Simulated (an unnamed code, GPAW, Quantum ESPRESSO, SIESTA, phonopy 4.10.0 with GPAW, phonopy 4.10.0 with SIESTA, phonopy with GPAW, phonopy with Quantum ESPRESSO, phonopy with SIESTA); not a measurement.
# BN (F-43m): modes at Γ in several programs, part 2 of 2

Aim: the zone-centre modes of BN (F-43m) from the forces on displaced atoms, in more than one program.

Quantum ESPRESSO 7.5; DFT LDA, scalar-relativistic, plane waves, JTH PAW pseudopotentials (first level; the others are named where they enter).

So far, highest optical zone-centre mode (no LO-TO term) (cm⁻¹): step 5 (from forces to phonons, Quantum ESPRESSO LDA (own cell)) 1071; step 7 (force constants by phonopy, GPAW LDA) 1070.

## 9. Forces on displaced atoms, SIESTA LDA DZP

Strictly confined atomic orbitals (DZP) keep the basis small; forces then carry an error of the basis and a ripple from the real-space grid.

This step: DFT LDA, numerical atomic orbitals (DZP), PseudoDojo norm-conserving pseudopotentials converted to PSML (SIESTA 5.4.2).

The input, forces.py:

```python
import os
import numpy as np
from ase.io import read, write
from ase.units import Rydberg
from ase.calculators.siesta import Siesta
from ase.calculators.siesta.parameters import Species
from glob import glob

def calculator(label):
    return Siesta(label='siesta', directory=label, command='mpirun -n 2 siesta < PREFIX.fdf > PREFIX.out', xc='PW92', basis_set='DZP',
                  energy_shift=0.005 * Rydberg, mesh_cutoff=800 * Rydberg, spin='non-polarized', pseudo_path=os.path.abspath('pseudo'), symlink_pseudos=True,
                  species=[Species(symbol=e, basis_set='DZP', pseudopotential=e + '.psml') for e in ['B', 'N']],
                  fdf_arguments={'kgrid.MonkhorstPack': ['10 0 0 0.0', '0 10 0 0.0', '0 0 10 0.0'], 'SCF.DM.Tolerance': 1e-6, 'MaxSCFIterations': 200, 'SCF.MustConverge': True,
                                 'ElectronicTemperature': '0.01 eV', 'SCF.Mixer.Weight': 0.2, 'SCF.Mixer.History': 8, 'Diag.ParallelOverK': True,
                                 'Grid.CellSampling': ['0.5 0.5 0.0', '0.5 0.0 0.5', '0.0 0.5 0.5']})

forces = []
for name in sorted(glob('POSCAR-*')):
    atoms = read(name, format='vasp')
    atoms.calc = calculator(name.replace('POSCAR', 'disp'))
    forces.append(atoms.get_forces())
    print(name, 'energy', round(atoms.get_potential_energy(), 6), 'eV  largest force', round(float(abs(forces[-1]).max()), 5), 'eV/A', flush=True)
np.save('forces.npy', np.array(forces))
```

The input, POSCAR:

```
B  N 
 1.0000000000000000
    -1.7891633000000005    0.0000000000000000    1.7891633000000002
     0.0000000000000000    1.7891633000000009    1.7891633000000005
    -1.7891633000000005    1.7891633000000009    0.0000000000000000
 B   N  
   1   1
Direct
 -0.0000000000000000  0.0000000000000000 -0.0000000000000000
  0.7500000000000001  0.7499999999999999  0.7500000000000000
```

The input, displace.py:

```python
import phonopy
from phonopy.interface.calculator import read_crystal_structure, write_supercells_with_displacements

cell, info = read_crystal_structure('POSCAR', interface_mode='vasp')
ph = phonopy.Phonopy(cell, supercell_matrix=[1, 1, 1], primitive_matrix='P')
ph.generate_displacements(distance=0.02)
write_supercells_with_displacements('vasp', ph.supercell, ph.supercells_with_displacements)
ph.save('phonopy_disp.yaml')
print(len(ph.supercells_with_displacements), 'displaced supercells of', len(ph.supercell), 'atoms')
```

Launch:

```sh
> python displace.py
> python forces.py
```

The program printed:

```text
POSCAR-001 energy -365.092465 eV  largest force 0.38954 eV/A
POSCAR-002 energy -365.092455 eV  largest force 0.38968 eV/A
```

Worked out from the results:

- net force left over, by displaced cell: 1.30e-4, 3.50e-4 eV/Å

The largest force component is 0.39 eV/Å.

## 10. From forces to phonons, SIESTA LDA DZP

The input, phonons.py:

```python
import numpy as np
import phonopy

ph = phonopy.load('phonopy_disp.yaml', produce_fc=False, is_nac=False)
f = np.load('forces.npy')
ph.forces = f - f.mean(axis=1, keepdims=True)
ph.produce_force_constants()
ph.symmetrize_force_constants()
ph.run_qpoints([[0, 0, 0]])
print('THz', np.round(ph.qpoints.frequencies[0], 3))
ph.set_irreps([0, 0, 0], degeneracy_tolerance=0.05)
ph.show_irreps()
```

Launch:

```sh
> python phonons.py
```

The program printed:

```text
THz [-0.    -0.     0.    33.215 33.215 33.215]

-------------------------------
  Irreducible representations
-------------------------------
q-point: [0. 0. 0.]
Point group: -43m
Point group at q-point: -43m

Original rotation matrices:

     1         2         3         4         5         6
 --------  --------  --------  --------  --------  --------
  1  0  0  -1 -1 -1   0  1  0   0  0  1   0  0  1   1  0  0
  0  1  0   0  0  1   1  0  0  -1 -1 -1  -1 -1 -1   0  1  0
  0  0  1   1  0  0  -1 -1 -1   0  1  0   1  0  0  -1 -1 -1

     7         8         9        10        11        12
 --------  --------  --------  --------  --------  --------
[...]
13        14        15        16        17        18
 --------  --------  --------  --------  --------  --------
[...]
19        20        21        22        23        24
[...]
Transformation matrix:

-0.500  0.000 -0.500
 0.000  0.500  0.500
 0.500  0.500  0.000

Rotation matrices after transformation matrix:

     E        S4        C2        S4        C2        sgd
[...]
C2        sgd       C3        sgd       C3        S4
[...]
C3        sgd       C3        S4        C3        S4
 --------  --------  --------  --------  --------  --------
[...]
C3        sgd       C3        sgd       C3        S4
 --------  --------  --------  --------  --------  --------
[...]
0  0  1   0  0 -1   0  0 -1   0  0  1   0  0 -1   0  0  1
 -1  0  0   0 -1  0   1  0  0   0  1  0  -1  0  0   0 -1  0

Character table:

  1 (  -0.000): T2
    ( 3,   0.0) ( 1, 180.0) ( 1, 180.0) ( 1, 180.0) ( 1, 180.0) ( 1,   0.0)
    ( 1, 180.0) ( 1,   0.0) ( 0,   0.0) ( 1,   0.0) ( 0,   0.0) ( 1, 180.0)
    ( 0,   0.0) ( 1,   0.0) ( 0,   0.0) ( 1, 180.0) ( 0,   0.0) ( 1, 180.0)
[...]
4 (  33.215): T2
[...]
( 0,   0.0) ( 1,   0.0) ( 0,   0.0) ( 1, 180.0) ( 0,   0.0) ( 1, 180.0)
    ( 0,   0.0) ( 1,   0.0) ( 0,   0.0) ( 1,   0.0) ( 0,   0.0) ( 1, 180.0)
```

Numbers from this step:

```
highest optical zone-centre mode (no LO-TO term) : 1108 cm⁻¹
lowest optical zone-centre mode                  : 1108 cm⁻¹
```

No LO-TO term; unit eigenvectors of the mass-weighted matrix. The modes at Γ (shares of kinetic energy by element, %):

| mode | frequency (cm⁻¹) | symmetry | B % | N % |
| --- | --- | --- | --- | --- |
| 1 | 0.0 | T2 | 44 | 56 |
| 2 | 0.0 | T2 | 44 | 56 |
| 3 | 0.0 | T2 | 44 | 56 |
| 4 | 1107.9 | T2 | 56 | 44 |
| 5 | 1107.9 | T2 | 56 | 44 |
| 6 | 1107.9 | T2 | 56 | 44 |

The highest optical mode goes from 1071 cm⁻¹ in the first level to 1108 cm⁻¹ in the same cell.

## 11. Side by side: Quantum ESPRESSO LDA JTH PAW 50 (own cell) and SIESTA LDA DZP

Numbers from this step:

```
root-mean-square difference : 37.09 cm⁻¹
largest difference          : 37.09 cm⁻¹
```

Optical modes, paired by symmetry label. Frequencies side by side, by row:

| q (reciprocal lattice) | mode | Quantum ESPRESSO LDA JTH PAW 50 (own cell) (cm⁻¹) | SIESTA LDA DZP (cm⁻¹) |
| --- | --- | --- | --- |
| 0 0 0 | 4 | 1071 | 1108 |
| 0 0 0 | 5 | 1071 | 1108 |
| 0 0 0 | 6 | 1071 | 1108 |

The largest difference on the solved modes is 37.1 cm⁻¹, 3.5 % of the first level's highest frequency, on a mode that goes from 1071 to 1108 cm⁻¹.

## 12. Displaced cells, GPAW LDA dzp

Atomic orbitals (dzp) on a grid make a smaller and less complete basis than plane waves.

This step: DFT LDA, scalar-relativistic, numerical atomic orbitals (dzp), GPAW PAW setups (GPAW 26.7.0).

The input, forces.py:

```python
import os
import numpy as np
from ase.io import read, write
from gpaw import GPAW, FermiDirac
from glob import glob
from ase.parallel import parprint, world

def calculator(label):
    return GPAW(mode='lcao', basis='dzp', h=0.14, xc='LDA', kpts={'size': (10, 10, 10), 'gamma': True},
                occupations=FermiDirac(0.01), convergence={'density': 1e-7}, maxiter=200, txt=label + '.txt')

forces = []
for name in sorted(glob('POSCAR-*')):
    atoms = read(name, format='vasp')
    atoms.calc = calculator(name.replace('POSCAR', 'disp'))
    forces.append(atoms.get_forces())
    parprint(name, 'energy', round(atoms.get_potential_energy(), 6), 'eV  largest force', round(float(abs(forces[-1]).max()), 5), 'eV/A', flush=True)
if world.rank == 0:
    np.save('forces.npy', np.array(forces))
```

POSCAR is that of step 9.

displace.py is that of step 9.

Launch:

```sh
> python displace.py
> mpirun -n 2 gpaw python forces.py
```

The program printed:

```text
POSCAR-001 energy -19.135579 eV  largest force 0.38858 eV/A
POSCAR-002 energy -19.135556 eV  largest force 0.38721 eV/A
```

Worked out from the results:

```yaml
net_force_left_over_by_displaced_cell: 0.00957, 0.00339 eV/Å
```

The largest force component is 0.39 eV/Å.

## 13. Force constants by phonopy, GPAW LDA dzp

phonons.py is that of step 10.

Launch:

```sh
> python phonons.py
```

The program printed:

```text
THz [-0.    -0.     0.    33.007 33.007 33.007]

-------------------------------
  Irreducible representations
-------------------------------
q-point: [0. 0. 0.]
Point group: -43m
Point group at q-point: -43m

Original rotation matrices:

     1         2         3         4         5         6
 --------  --------  --------  --------  --------  --------
  1  0  0  -1 -1 -1   0  1  0   0  0  1   0  0  1   1  0  0
  0  1  0   0  0  1   1  0  0  -1 -1 -1  -1 -1 -1   0  1  0
  0  0  1   1  0  0  -1 -1 -1   0  1  0   1  0  0  -1 -1 -1

     7         8         9        10        11        12
 --------  --------  --------  --------  --------  --------
[...]
13        14        15        16        17        18
 --------  --------  --------  --------  --------  --------
[...]
19        20        21        22        23        24
[...]
Transformation matrix:

-0.500  0.000 -0.500
 0.000  0.500  0.500
 0.500  0.500  0.000

Rotation matrices after transformation matrix:

     E        S4        C2        S4        C2        sgd
[...]
C2        sgd       C3        sgd       C3        S4
[...]
C3        sgd       C3        S4        C3        S4
 --------  --------  --------  --------  --------  --------
[...]
C3        sgd       C3        sgd       C3        S4
 --------  --------  --------  --------  --------  --------
[...]
0  0  1   0  0 -1   0  0 -1   0  0  1   0  0 -1   0  0  1
 -1  0  0   0 -1  0   1  0  0   0  1  0  -1  0  0   0 -1  0

Character table:

  1 (  -0.000): T2
    ( 3,   0.0) ( 1, 180.0) ( 1, 180.0) ( 1, 180.0) ( 1, 180.0) ( 1,   0.0)
    ( 1, 180.0) ( 1,   0.0) ( 0,   0.0) ( 1,   0.0) ( 0,   0.0) ( 1, 180.0)
    ( 0,   0.0) ( 1,   0.0) ( 0,   0.0) ( 1, 180.0) ( 0,   0.0) ( 1, 180.0)
[...]
4 (  33.007): T2
[...]
( 0,   0.0) ( 1,   0.0) ( 0,   0.0) ( 1, 180.0) ( 0,   0.0) ( 1, 180.0)
    ( 0,   0.0) ( 1,   0.0) ( 0,   0.0) ( 1,   0.0) ( 0,   0.0) ( 1, 180.0)
```

Numbers from this step:

| Property | Result |
| --- | --- |
| highest optical zone-centre mode (no LO-TO term) | 1101 cm⁻¹ |
| lowest optical zone-centre mode | 1101 cm⁻¹ |

No LO-TO term; unit eigenvectors of the mass-weighted matrix. Modes at Γ, with each element's share of the kinetic energy:

| mode | frequency (cm⁻¹) | symmetry | B % | N % |
| --- | --- | --- | --- | --- |
| 1 | 0.0 | T2 | 44 | 56 |
| 2 | 0.0 | T2 | 44 | 56 |
| 3 | 0.0 | T2 | 44 | 56 |
| 4 | 1101.0 | T2 | 56 | 44 |
| 5 | 1101.0 | T2 | 56 | 44 |
| 6 | 1101.0 | T2 | 56 | 44 |

The highest optical mode goes from 1071 cm⁻¹ in the first level to 1101 cm⁻¹ in the same cell.

## 14. Side by side: Quantum ESPRESSO LDA JTH PAW 50 (own cell) and GPAW LDA dzp

Numbers from this step:

```yaml
root_mean_square_difference: 30.15 cm⁻¹
largest_difference: 30.15 cm⁻¹
```

Optical modes, paired by symmetry label. Frequencies side by side, by row:

| q (reciprocal lattice) | mode | Quantum ESPRESSO LDA JTH PAW 50 (own cell) (cm⁻¹) | GPAW LDA dzp (cm⁻¹) |
| --- | --- | --- | --- |
| 0 0 0 | 4 | 1071 | 1101 |
| 0 0 0 | 5 | 1071 | 1101 |
| 0 0 0 | 6 | 1071 | 1101 |

The largest difference on the solved modes is 30.1 cm⁻¹, 2.8 % of the first level's highest frequency, on a mode that goes from 1071 to 1101 cm⁻¹.

## 15. The ladder

Results are set side by side.

Optical modes at the zone centre, no LO-TO term. Levels:

| level | volume (Å³/atom) | highest (cm⁻¹) | median (cm⁻¹) | lowest optical (cm⁻¹) | imaginary modes |
| --- | --- | --- | --- | --- | --- |
| Quantum ESPRESSO LDA JTH PAW 50 (own cell) | 5.727 | 1071 | 1071 | 1071 | 0 |
| GPAW LDA 650 | 5.727 | 1070 | 1070 | 1070 | 0 |
| SIESTA LDA DZP | 5.727 | 1108 | 1108 | 1108 | 0 |
| GPAW LDA dzp | 5.727 | 1101 | 1101 | 1101 | 0 |

The highest mode spans 1070.4 to 1107.9 cm⁻¹ over the rows.

## 16. What came out

```yaml
space_group_after_relaxation: F-43m
highest_and_lowest_optical_mode_quantum_espresso_lda_jth_paw_50_own_cell: 1071 and 1071 cm⁻¹
highest_and_lowest_optical_mode_gpaw_lda_650: 1070 and 1070 cm⁻¹
highest_and_lowest_optical_mode_siesta_lda_dzp: 1108 and 1108 cm⁻¹
highest_and_lowest_optical_mode_gpaw_lda_dzp: 1101 and 1101 cm⁻¹
highest_optical_zone_centre_mode_no_lo_to_term_first_level: 1071 cm⁻¹
```

What this shows: With Quantum ESPRESSO LDA the optical modes of BN at the zone centre lie at 1071 cm⁻¹, so it is stable at Γ. Without the LO-TO term the highest polar mode is the transverse one. In the first level's cell, GPAW LDA 650 misses Quantum ESPRESSO LDA JTH PAW 50 by 0.040 %, and SIESTA LDA DZP, the farthest, misses it by 3.5 % of its highest frequency (root mean square). Of the further levels SIESTA LDA DZP and GPAW LDA dzp stand closest, 0.65 % apart by the same measure, nearer to each other than either is to the first. Where modes are paired by rank, a crossing of modes can hide larger changes than these shares show. No row of the table has an imaginary mode at the zone centre; other wavevectors were not solved. No LO-TO term was added to the displaced-cell results, so polar modes near Γ lack their splitting. These are harmonic frequencies at zero temperature: anharmonic shifts and linewidths and thermal expansion are left out. The unnamed code's run uses PAW files made for PBE under another functional. The structure comes from a database and need not be the phase that is stable at ambient conditions.

[Host names and launcher messages were left out of these logs when they were recorded.]

[Logs are printed without paths, hosts, clocks, repeated set-up lines and the standing remarks that a program may print on its own settings, such as how far it seeks lower states.]

[Hosts, paths, dates, database ids (printed as entryN), source tags and the programs' standing remarks are cut or masked in the printed files.]
